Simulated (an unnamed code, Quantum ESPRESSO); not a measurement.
# InAs (F-43m): electron–phonon coupling with Quantum ESPRESSO

Wanted: phonons, linewidths and couplings of InAs (F-43m) from a second program.

Program: the unnamed code and Quantum ESPRESSO 7.5. Level of theory: DFT PBE, scalar-relativistic, plane waves, PAW, in the first sound run; inputs show where later runs differ. Results are calculated unless marked as measured.

## 1. Set-up

Symmetry: F-43m, No. 216, cubic system. The conventional cell has a = 6.036 Å, b = 6.036 Å, c = 6.036 Å, α = 90.00°, β = 90.00°, γ = 90.00°. Nearest to In lie 4 As at 2.61 Å. As has 4 In at 2.61 Å nearest. Farther neighbours are not listed.

As a file:

```cif
data_structure
_symmetry_space_group_name_H-M 'P 1'
_symmetry_Int_Tables_number 1
_cell_length_a 4.2681
_cell_length_b 4.2681
_cell_length_c 4.2681
_cell_angle_alpha 60.000
_cell_angle_beta 60.000
_cell_angle_gamma 60.000
_cell_volume 54.98
loop_
_atom_site_label
_atom_site_type_symbol
_atom_site_fract_x
_atom_site_fract_y
_atom_site_fract_z
_atom_site_occupancy
In1 In 0.00000 0.00000 0.00000 1
As2 As 0.25000 0.25000 0.25000 1
```

## 2. Relaxation

The structure is brought to rest under this functional.

Input file input.yaml:

```yaml
crystal:
  lattice:
    - [0.0, 3.018, 3.018]
    - [3.018, 0.0, 3.018]
    - [3.018, 3.018, 0.0]
  atoms:
    - { symbol: In, position: [0.0, 0.0, 0.0] }
    - { symbol: As, position: [0.25, 0.25, 0.25] }
kpoints:
  mp_grid: { grid: [8, 8, 8] }
hamiltonian:
  xc: pbe
scf:
  occupations: { method: gaussian, width: 0.1 }
output:
  forces: true
  stress: true
  eigenvalues: true
relax:
  adjacent_minimum: "off"
  f_tol: 0.005
  max_steps: 80
  cell: { stress_tol: 0.05 }
```

Command:

```
$ dft run input.yaml --threads 4 --pin off --max-ram 8192MiB --backend cpu --events-out ev --progress --plain --runs-dir out
```

Numbers of over 12 decimals in the logs are rounded to 6 here.

Log:

```text
[the first part of the log is left out]
  E_hartree    = 1620.642308
  E_xc         = -293.863231
  E_vxc        = -177.697154  (∫ρ·V_xc dr)
  E_paw        = -5990.613274  (= ΣΔE_a)
  E_vpaw       = -72.153238  (= ΣTr[D̂ρ^β])
  E_aug_tail   = 0.000034  (compensation charges beyond the density's cutoff)
  E_ewald      = -2466.179723
  E_smearing   = -0.000328  (= −TS)
  E_closure    = -0.000000  (closes the sum)
  Σ components = -10454.466032   (vs F -10454.466032, Δ=0.00e0)
--- Forces (eV/Å), atoms counted from 1 ---
  atom   1  In     0.00000000    -0.00000000    -0.00000000
  atom   2  As    -0.00000000     0.00000000     0.00000000
  max |Σ_I F_I| component: 9.28e-17 eV/Å
--- Stress (GPa, compression-positive) ---
        0.002321       0.000000      -0.000000
       -0.000000       0.002321       0.000000
       -0.000000       0.000000       0.002321
  P = ⅓ Tr σ = 0.0023 GPa (0.023 kbar)
--- Band table (eV; the first three rows and the last of 29) ---
  k-point 0: bands = ["-27.9369", "-27.9369", "-27.9369", "-27.9309", "-27.9309", "-7.3002", "-7.3002", "-7.3002", "-7.2006", "-7.2006", "-4.4791", "6.4189", "6.9640", "6.9640", "6.9640", "10.8447", "10.8447", "10.8447"]
  k-point 1: bands = ["-27.9369", "-27.9369", "-27.9369", "-27.9309", "-27.9309", "-7.3149", "-7.2956", "-7.2956", "-7.2007", "-7.2007", "-4.3371", "5.0255", "6.7934", "6.7934", "7.8574", "10.9470", "11.1008", "11.1008"]
  k-point 2: bands = ["-27.9370", "-27.9368", "-27.9368", "-27.9309", "-27.9309", "-7.3488", "-7.2857", "-7.2857", "-7.1996", "-7.1996", "-3.9500", "3.3819", "6.4528", "6.4528", "8.0402", "11.5132", "11.5132", "11.9171"]
  k-point 28: bands = ["-27.9369", "-27.9369", "-27.9366", "-27.9309", "-27.9307", "-7.4234", "-7.2611", "-7.2414", "-7.2123", "-7.1938", "-2.7082", "1.5396", "4.2927", "4.3860", "10.8822", "11.2354", "11.7786", "13.0198"]
--- Relaxed structure (4 steps of the walk, 4 accepted, 1 SCFs on fresh bases) ---
  F+E_penalty+E_count = -10454.46603156 eV   max|allowed force component| = 5.537e-17 eV/Å   (the final SCF, on the basis selected at the relaxed cell)
  cell:  # Å, volume = 59.2027 Å³
    - [0, 3.093407, 3.093407]
    - [3.093407, 0, 3.093407]
    - [3.093407, 3.093407, 0]
  atoms:
    - { symbol: In, position: [0, 0, 0] }
    - { symbol: As, position: [0.25, 0.25, 0.25] }
```

The job ended after 4 s (4 threads of Arm Neoverse V2, shared host; peak memory 0.38 GiB; 14 s of CPU time).

The steps of the relaxation:

```
step  energy less that of the first step (eV)  largest force component (eV/Å)  pressure (GPa)  volume (Å³)
   1                                   0.0000                          0.0000            4.29        54.98
   2                                  -0.0477                          0.0000           -0.98        60.48
   3                                  -0.0518                          0.0000           -0.14        59.38
   4                                  -0.0519                          0.0000            0.01        59.20
   5                                  -0.0528                          0.0000            0.00        59.20
```

The log counts 1 steps on a newly chosen plane-wave basis, not all of them marked here; energy and pressure can jump at such steps.

```
conventional cell, symmetrised  before  after  change
                         a (Å)   6.036  6.187  +2.5 %
                         b (Å)   6.036  6.187  +2.5 %
                         c (Å)   6.036  6.187  +2.5 %
              volume (Å³/atom)   27.49  29.60  +7.7 %
```

The relaxed structure:

```xyz
2
Lattice="0.0000 3.0934 3.0934 3.0934 0.0000 3.0934 3.0934 3.0934 0.0000" Properties=species:S:1:pos:R:3 pbc="T T T"
In    0.0000    0.0000    0.0000
As    1.5467    1.5467    1.5467
```

This step gave:

```yaml
gap_by_band_count: 8.88e-16 eV
pressure: 0.002321 GPa
volume_per_atom: 29.60 Å³
metallic_on_mesh: yes
gap_on_the_k_mesh: 0 eV
```

The largest force is now zero by symmetry and the largest stress component 0.0023 GPa.

## 3. Second program, ground state

ph.x needs a tightly converged ground state on the same k mesh; the cell is that of the step before.

This step: DFT PBE, scalar-relativistic, plane waves, GBRV ultrasoft pseudopotentials (Quantum ESPRESSO 7.5).

Input file pw.in:

```
&CONTROL
  calculation = 'scf'
  prefix      = 'x'
  outdir      = './tmp'
  pseudo_dir  = './pseudo'
  tprnfor     = .true.
  tstress     = .true.
/
&SYSTEM
  ibrav       = 0
  nat         = 2
  ntyp        = 2
  ecutwfc     = 45.0
  ecutrho     = 360.0
  occupations = 'smearing'
  smearing    = 'mv'
  degauss     = 0.01469973
  nbnd        = 18
/
&ELECTRONS
  conv_thr    = 1.0d-11
  mixing_beta = 0.5
/
ATOMIC_SPECIES
 In    114.8180  In.upf
 As     74.9216  As.upf
CELL_PARAMETERS angstrom
     0.000000000    3.093407416    3.093407416
     3.093407416    0.000000000    3.093407416
     3.093407416    3.093407416    0.000000000
ATOMIC_POSITIONS crystal
 In     0.000000000   0.000000000   0.000000000
 As     0.250000000   0.250000000   0.250000000
K_POINTS automatic
 6 6 6 0 0 0
```

Command:

```
$ OMP_NUM_THREADS=1 mpirun -n 4 pw.x -nk 4 -in pw.in > pw.x.log
```

Log:

```text
Program PWSCF v.7.5

     This program is part of the open-source Quantum ESPRESSO suite
     for quantum simulation of materials; please cite
         "P. Giannozzi et al., J. Phys.:Condens. Matter 21 395502 (2009);
         "P. Giannozzi et al., J. Phys.:Condens. Matter 29 465901 (2017);
         "P. Giannozzi et al., J. Chem. Phys. 152 154105 (2020);
     in publications or presentations arising from this work. More details at

     Message from routine setup:
     using ibrav=0 with symmetry is DISCOURAGED, use correct ibrav instead

     G-vector sticks info
     --------------------
     sticks:   dense  smooth     PW     G-vecs:    dense   smooth      PW
     Sum        1675     847    253                45863    16361    2733

     Using Slab Decomposition

     bravais-lattice index     =            0
     lattice parameter (alat)  =       8.2671  a.u.
     unit-cell volume          =     399.5195 (a.u.)^3
     number of atoms/cell      =            2
     number of atomic types    =            2
     number of electrons       =        18.00
     number of Kohn-Sham states=           18
     kinetic-energy cutoff     =      45.0000  Ry
     charge density cutoff     =     360.0000  Ry
     scf convergence threshold =      1.0E-11
     mixing beta               =       0.5000
     number of iterations used =            8  plain     mixing
     Exchange-correlation= SLA  PW   PBE  PBE
                           (   1   4   3   4   0   0   0)

     celldm(1)=   8.267058  celldm(2)=   0.000000  celldm(3)=   0.000000
     celldm(4)=   0.000000  celldm(5)=   0.000000  celldm(6)=   0.000000

     crystal axes: (cart. coord. in units of alat)
               a(1) = (   0.000000   0.707107   0.707107 )
               a(2) = (   0.707107   0.000000   0.707107 )
               a(3) = (   0.707107   0.707107   0.000000 )

     reciprocal axes: (cart. coord. in units 2 pi/alat)
               b(1) = ( -0.707107  0.707107  0.707107 )
               b(2) = (  0.707107 -0.707107  0.707107 )
               b(3) = (  0.707107  0.707107 -0.707107 )

     PseudoPot. # 1 for In read from file:
     ./pseudo/In.upf
     Pseudo is Ultrasoft + core correction, Zval = 13.0
     Using radial grid of  889 points,  6 beta functions with:
                l(1) =   0
                l(2) =   0
                l(3) =   1
                l(4) =   1
                l(5) =   2
                l(6) =   2
     Q(r) pseudized with  6 coefficients,  rinner =    1.400   1.400   1.400
                                                       1.400   1.400

     PseudoPot. # 2 for As read from file:
     ./pseudo/As.upf
     Pseudo is Ultrasoft + core correction, Zval =  5.0
     Using radial grid of  875 points,  6 beta functions with:
                l(1) =   0
                l(2) =   0
                l(3) =   1
                l(4) =   1
                l(5) =   2
                l(6) =   2
     Q(r) pseudized with  8 coefficients,  rinner =    1.300   1.300   1.300
                                                       1.300   1.300

     atomic species   valence    mass     pseudopotential
     In               13.00   114.81800     In( 1.00)
     As                5.00    74.92160     As( 1.00)

     24 Sym. Ops. (no inversion) found

   Cartesian axes

     site n.     atom                  positions (alat units)
         1        In     tau(   1) = (   0.0000000   0.0000000   0.0000000  )
         2        As     tau(   2) = (   0.3535534   0.3535534   0.3535534  )

     number of k points=    16  Marzari-Vanderbilt smearing, width (Ry)=  0.0147
                       cart. coord. in units 2pi/alat
        k(    1) = (   0.0000000   0.0000000   0.0000000), wk =   0.0092593
        k(    2) = (   0.1178511   0.1178511  -0.1178511), wk =   0.0740741
        k(    3) = (   0.2357023   0.2357023  -0.2357023), wk =   0.0740741
        k(    4) = (  -0.3535534  -0.3535534   0.3535534), wk =   0.0370370
        k(    5) = (   0.2357023   0.0000000  -0.0000000), wk =   0.0555556
        k(    6) = (   0.3535534   0.1178511  -0.1178511), wk =   0.2222222
        k(    7) = (  -0.2357023  -0.4714045   0.4714045), wk =   0.2222222
        k(    8) = (  -0.1178511  -0.3535534   0.3535534), wk =   0.2222222
        k(    9) = (   0.0000000  -0.2357023   0.2357023), wk =   0.1111111
        k(   10) = (   0.4714045   0.0000000  -0.0000000), wk =   0.0555556
        k(   11) = (  -0.1178511  -0.5892557   0.5892557), wk =   0.2222222
        k(   12) = (  -0.0000000  -0.4714045   0.4714045), wk =   0.1111111
        k(   13) = (  -0.7071068   0.0000000   0.0000000), wk =   0.0277778
        k(   14) = (  -0.2357023  -0.4714045   0.7071068), wk =   0.2222222
        k(   15) = (  -0.1178511  -0.3535534   0.5892557), wk =   0.2222222
        k(   16) = (  -0.7071068   0.2357023   0.0000000), wk =   0.1111111

     Dense  grid:    45863 G-vectors     FFT dimensions: (  50,  50,  50)

     Smooth grid:    16361 G-vectors     FFT dimensions: (  36,  36,  36)

     Initial potential from superposition of free atoms

     starting charge      16.4998, renormalised to      18.0000
     Starting wfcs are   13 randomized atomic wfcs +    5 random wfcs

     Self-consistent Calculation

     iteration #  1     ecut=    45.00 Ry     beta= 0.50
     Davidson diagonalization with overlap
     ethr =  1.00E-02,  avg # of iterations =  6.1

     total energy              =    -172.85912079 Ry
     estimated scf accuracy    <       2.55304480 Ry

     iteration #  2     ecut=    45.00 Ry     beta= 0.50
     Davidson diagonalization with overlap
     ethr =  1.00E-02,  avg # of iterations =  2.0

     total energy              =    -173.73686391 Ry
     estimated scf accuracy    <       0.26829422 Ry

     iteration #  3     ecut=    45.00 Ry     beta= 0.50
     Davidson diagonalization with overlap
     ethr =  1.49E-03,  avg # of iterations =  2.2

     total energy              =    -173.78473649 Ry
     estimated scf accuracy    <       0.00558880 Ry

     iteration #  4     ecut=    45.00 Ry     beta= 0.50
     Davidson diagonalization with overlap
     ethr =  3.10E-05,  avg # of iterations =  5.1

     total energy              =    -173.78524279 Ry
     estimated scf accuracy    <       0.00070785 Ry

     iteration #  5     ecut=    45.00 Ry     beta= 0.50
     Davidson diagonalization with overlap
     ethr =  3.93E-06,  avg # of iterations =  4.4

     total energy              =    -173.78528162 Ry
     estimated scf accuracy    <       0.00003157 Ry

     iteration #  6     ecut=    45.00 Ry     beta= 0.50
     Davidson diagonalization with overlap
     ethr =  1.75E-07,  avg # of iterations =  4.1

     total energy              =    -173.78529802 Ry
     estimated scf accuracy    <       0.00000269 Ry

     iteration #  7     ecut=    45.00 Ry     beta= 0.50
     Davidson diagonalization with overlap
     ethr =  1.50E-08,  avg # of iterations =  3.2

     total energy              =    -173.78529889 Ry
     estimated scf accuracy    <       0.00000004 Ry

     iteration #  8     ecut=    45.00 Ry     beta= 0.50
     Davidson diagonalization with overlap
     ethr =  1.95E-10,  avg # of iterations =  5.1

     total energy              =    -173.78529896 Ry
     estimated scf accuracy    <       0.00000002 Ry

     iteration #  9     ecut=    45.00 Ry     beta= 0.50
     Davidson diagonalization with overlap
     ethr =  1.31E-10,  avg # of iterations =  2.0

     total energy              =    -173.78529897 Ry
     estimated scf accuracy    <          1.5E-10 Ry

     iteration # 10     ecut=    45.00 Ry     beta= 0.50
     Davidson diagonalization with overlap
     ethr =  8.25E-13,  avg # of iterations =  5.2

     total energy              =    -173.78529897 Ry
     estimated scf accuracy    <          5.6E-11 Ry

     iteration # 11     ecut=    45.00 Ry     beta= 0.50
     Davidson diagonalization with overlap
     ethr =  3.09E-13,  avg # of iterations =  2.0

     End of self-consistent calculation

          k = 0.0000 0.0000 0.0000 (  2085 PWs)   bands (ev):

    -8.4368  -8.4368  -8.4368  -8.3379  -8.3379  -5.6120   5.2834   5.8413
     5.8413   5.8413   9.7025   9.7025   9.7025  13.1262  15.3898  15.3898
    16.1929  16.1929

          k = 0.1179 0.1179-0.1179 (  2022 PWs)   bands (ev):

    -8.4606  -8.4286  -8.4286  -8.3373  -8.3373  -5.3633   3.3330   5.5596
     5.5596   6.8751  10.0216  10.1134  10.1134  14.2226  14.3775  14.3775
    15.6997  18.2418

          k = 0.2357 0.2357-0.2357 (  2030 PWs)   bands (ev):

    -8.5065  -8.4161  -8.4161  -8.3341  -8.3341  -4.7511   1.3111   5.1233
     5.1233   6.7858  10.4857  10.4857  11.7337  13.8889  14.7984  14.7984
    18.0645  20.4019

          k =-0.3536-0.3536 0.3536 (  2036 PWs)   bands (ev):

    -8.5279  -8.4117  -8.4117  -8.3307  -8.3307  -4.3412   0.3966   4.9435
     4.9435   6.6414  10.4719  10.4719  12.5909  14.5302  16.3599  16.3599
    16.9903  17.9117

          k = 0.2357 0.0000-0.0000 (  2017 PWs)   bands (ev):

    -8.4764  -8.4206  -8.4206  -8.3433  -8.3329  -5.2807   3.2428   5.0954
     5.0954   7.7903   8.7423  10.8439  10.8439  12.9233  14.9606  15.6849
    17.0307  17.0309

          k = 0.3536 0.1179-0.1179 (  2030 PWs)   bands (ev):

    -8.5132  -8.4097  -8.4065  -8.3461  -8.3291  -4.7816   1.7401   4.4160
     4.6420   8.0618   9.1997  11.1775  11.5047  13.5602  15.7137  15.8229
    17.7283  19.2860

          k =-0.2357-0.4714 0.4714 (  2042 PWs)   bands (ev):

    -8.5360  -8.4062  -8.4009  -8.3402  -8.3290  -4.2451   0.5621   3.7848
     4.5675   7.8935  10.0157  11.3296  12.0787  14.5784  15.9886  16.4699
    17.1245  18.2114

          k =-0.1179-0.3536 0.3536 (  2028 PWs)   bands (ev):

    -8.5269  -8.4079  -8.4058  -8.3362  -8.3339  -4.3891   0.8498   3.6486
     4.9075   7.9297  10.3133  10.9543  11.8350  14.3410  15.0180  16.2959
    17.4367  19.5322

          k = 0.0000-0.2357 0.2357 (  2027 PWs)   bands (ev):

[...]
17.0437  18.3316

          k = 0.4714 0.0000-0.0000 (  2044 PWs)   bands (ev):

[...]
19.4514  19.4514

          k =-0.1179-0.5893 0.5893 (  2040 PWs)   bands (ev):

[...]
18.3945  18.7293

          k =-0.0000-0.4714 0.4714 (  2035 PWs)   bands (ev):

[...]
18.9288  19.7630

          k =-0.7071 0.0000 0.0000 (  2044 PWs)   bands (ev):

    -8.5770  -8.3729  -8.3729  -8.3659  -8.3191  -3.8696   0.2736   3.7303
     3.7303   7.4924   7.8784  14.5816  14.6388  14.6388  17.2063  17.4781
    17.8185  17.8185

          k =-0.2357-0.4714 0.7071 (  2036 PWs)   bands (ev):

    -8.5397  -8.4017  -8.3919  -8.3484  -8.3281  -4.2891   0.9382   3.3833
     4.2740   8.9051   9.2850  10.7406  12.8507  13.9733  16.1476  17.4161
    17.7710  18.6298

          k =-0.1179-0.3536 0.5893 (  2042 PWs)   bands (ev):

    -8.5494  -8.4014  -8.3854  -8.3454  -8.3307  -3.9782   0.4824   3.0214
     3.9598   8.9894   9.9631  11.1760  12.8599  13.5202  16.4175  17.2556
    17.7546  20.1994

          k =-0.7071 0.2357 0.0000 (  2044 PWs)   bands (ev):

    -8.5629  -8.3911  -8.3768  -8.3538  -8.3263  -3.8418   0.3633   3.2912
     3.3535   8.9300   9.1098  12.0446  12.6338  15.1238  17.1211  17.3983
    17.5139  20.3267

     the Fermi energy is     5.7659 ev

!    total energy              =    -173.78529897 Ry
     estimated scf accuracy    <          3.1E-12 Ry
     smearing contrib. (-TS)   =       0.00045512 Ry
     internal energy E=F+TS    =    -173.78575410 Ry

     The total energy is F=E-TS. E is the sum of the following terms:
     one-electron contribution =     -62.05699378 Ry
     hartree contribution      =      42.60664321 Ry
     xc contribution           =     -69.33992470 Ry
     ewald contribution        =     -84.99547882 Ry

     convergence has been achieved in  11 iterations

     Forces acting on atoms (cartesian axes, Ry/au):

     atom    1 type  1   force =    -0.00000000    0.00000000    0.00000000
     atom    2 type  2   force =     0.00000000   -0.00000000   -0.00000000

     Total force =     0.000000     Total SCF correction =     0.000000

     Computing stress (Cartesian axis) and pressure

          total   stress  (Ry/bohr**3)                   (kbar)     P=       -3.44
  -0.00002341  -0.00000000   0.00000000           -3.44       -0.00        0.00
   0.00000000  -0.00002341   0.00000000            0.00       -3.44        0.00
   0.00000000   0.00000000  -0.00002341            0.00        0.00       -3.44

     Writing all to output data dir ./tmp/x.save/ :
     XML data file, charge density, pseudopotentials, collected wavefunctions

   JOB DONE.
```

This step gave:

| Quantity | Value |
| --- | --- |
| pressure | -0.3440 GPa |

With these potentials, mesh and smearing the cell is at -0.34 GPa.

(Part 1 of 4 ends here.)

[Logs are printed without paths, hosts, clocks, repeated set-up lines and the standing remarks that a program may print on its own settings, such as how far it seeks lower states.]

[Hosts, paths, dates, database ids (printed as entryN), source tags and the programs' standing remarks are cut or masked in the printed files.]
